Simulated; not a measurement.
# Calculated records

**Structural relaxation of LiCN (Pnma) (72 atoms)**

The cell holds 72 atoms: 24 Li, 24 C and 24 N. Cell: a = 8.711 Å, b = 11.032 Å, c = 13.095 Å, α = 90.0°, β = 90.0°, γ = 90.0°. It derives from LiCN (Pnma), repeated 1×3×2. LiCN, space group Pnma, structure from the Crystallography Open Database, 1 x 3 x 2 conventional cells; every coordinate displaced by a Gaussian of 0.06 A; then relaxed.

| Property | Result |
| --- | --- |
| method | Kohn-Sham DFT, PBEsol, PAW (set soft_2), plane waves |
| program | unnamed code |
| settings of one run | cutoff 420 eV, 2×1×1 k-mesh, Fermi-Dirac occupations, smearing width 0.05 eV |
| cost | 3 runs, 1.8 min in all on 4 threads of Arm Neoverse V2, shared host (the runs of this entry) |
| energy change in the relaxation | -141.7 meV/atom |
| r.m.s. displacement | 0.109 Å |
| largest displacement | 0.246 Å |
| free energy per atom | -276.2509 eV/atom |
| density | 1.044 g/cm³ |
| pressure | -0.0215 GPa |
| r.m.s. force component | 0.00378 eV/Å |
| spacing of highest filled and lowest empty level | 5.513 eV |
| wall time of the 3 DFT runs | 1.8 min |

Relaxation lowers the energy by 142 meV/atom and moves atoms by 0.11 Å r.m.s.; the r.m.s. force component goes from 5.8 to 0.0038 eV/Å, the pressure goes from 5.4 to -0.021 GPa, and the gap from 5.12 to 5.51 eV. Displacements are taken in the final cell, so they leave out its strain. By the final cutoffs no bond was broken or made. The r.m.s. move is of the size of the random displacements put into the start (0.104 Å r.m.s. in three dimensions). The cell shrank by 1.2 % in volume.

[Hosts, paths, dates, database ids (printed as entryN), source tags and the programs' standing remarks are cut or masked in the printed files.]
